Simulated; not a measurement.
System: Rb2MnF4, space group I4/mmm.

The structure is tetragonal, space group I4/mmm (No. 139). Conventional cell: a = 4.200 Å, b = 4.200 Å, c = 13.770 Å, α = 90.00°, β = 90.00°, γ = 90.00°. Nearest to Rb lie 9 F at 2.77 to 2.97 Å. Nearest to Mn lie 6 F at 2.10 Å. Nearest to F lie 1 Mn at 2.10 Å and 5 Rb at 2.77 to 2.97 Å. F has 2 Mn at 2.10 Å and 4 Rb at 2.91 Å nearest. Farther neighbours and most contacts between anions are not listed.

```yaml
crystal:
  lattice:
    - [-2.10000, 2.10000, 6.88500]
    - [2.10000, -2.10000, 6.88500]
    - [4.20000, 4.20000, -13.77000]
  atoms:
    - { symbol: Rb, position: [0.35369, 0.35369, 0.00000] }
    - { symbol: Rb, position: [0.35369, 0.35369, 0.50000] }
    - { symbol: Rb, position: [0.64631, 0.64631, 0.00000] }
    - { symbol: Rb, position: [0.64631, 0.64631, 0.50000] }
    - { symbol: Mn, position: [0.00000, 0.00000, 0.00000] }
    - { symbol: Mn, position: [0.00000, 0.00000, 0.50000] }
    - { symbol: F, position: [0.15275, 0.15275, 0.00000] }
    - { symbol: F, position: [0.15275, 0.15275, 0.50000] }
    - { symbol: F, position: [0.84725, 0.84725, 0.00000] }
    - { symbol: F, position: [0.84725, 0.84725, 0.50000] }
    - { symbol: F, position: [0.50000, 0.00000, 0.25000] }
    - { symbol: F, position: [0.50000, 0.00000, 0.75000] }
    - { symbol: F, position: [0.00000, 0.50000, 0.25000] }
    - { symbol: F, position: [0.00000, 0.50000, 0.75000] }
```

Computed with an electronic-structure code: PBEsol with U = 4 eV on Mn d; plane-wave spin-polarised DFT, collinear, default PAW files, self-consistent single point. Run with cutoff 420 eV, 8×8×4 k-mesh, Fermi-Dirac occupations, smearing width 0.1 eV, search for lower states off, initial order antiferro q=(0,0,1/2) +-, supercell matrix ([1, 0, 0], [0, 1, 0], [0, 0, 2]), start orbitals matrices of the lowest run so far, PAW set soft 2, starting moments on Mn, summing to 0 μB. Functional: PBEsol with U = 4 eV on Mn d. The cell is a database entry; whether it is the phase that this substance takes at low temperature was not checked, so the results belong to this structure alone. The program's own search for lower states was off in the run that this rests on.

**Question.** Predict the site moment.

Opposed moments of equal size cancel, so the cell has no net moment. Symmetry leaves 4 kinds of site among the 14 atoms, and equivalent atoms carry values of equal size. Of the site moment by atom, the largest in size is 4.19 μB, on Mn5.

Site moment by atom:

| atom | site moment (μB) |
| --- | --- |
| Rb1 | 0.00 |
| Rb2 | 0.00 |
| Rb3 | 0.00 |
| Rb4 | 0.00 |
| Mn5 | 4.19 |
| Mn6 | -4.19 |
| F7 | 0.03 |
| F8 | -0.03 |
| F9 | 0.03 |
| F10 | -0.03 |
| F11 | 0.00 |
| F12 | 0.00 |
| F13 | 0.00 |
| F14 | 0.00 |

Measured cost: 37 s on 4 threads of Arm Neoverse V2, shared host (SCF, PBEsol+U, spin-polarised, Rb2MnF4, 14 atoms, k-mesh 8×8×4, cutoff 420 eV).

[Logs and program files are shortened in this print: banners, set-up blocks, solver, clock and traceback lines can be left out without a mark of their own.]

[Logs are printed without paths, hosts, clocks, repeated set-up lines and the standing remarks that a program may print on its own settings, such as how far it seeks lower states.]

[Hosts, paths, dates, database ids (printed as entryN), source tags and the programs' standing remarks are cut or masked in the printed files.]

[Where a cell is said to come from a database of computed structures, the database is the Materials Project.]
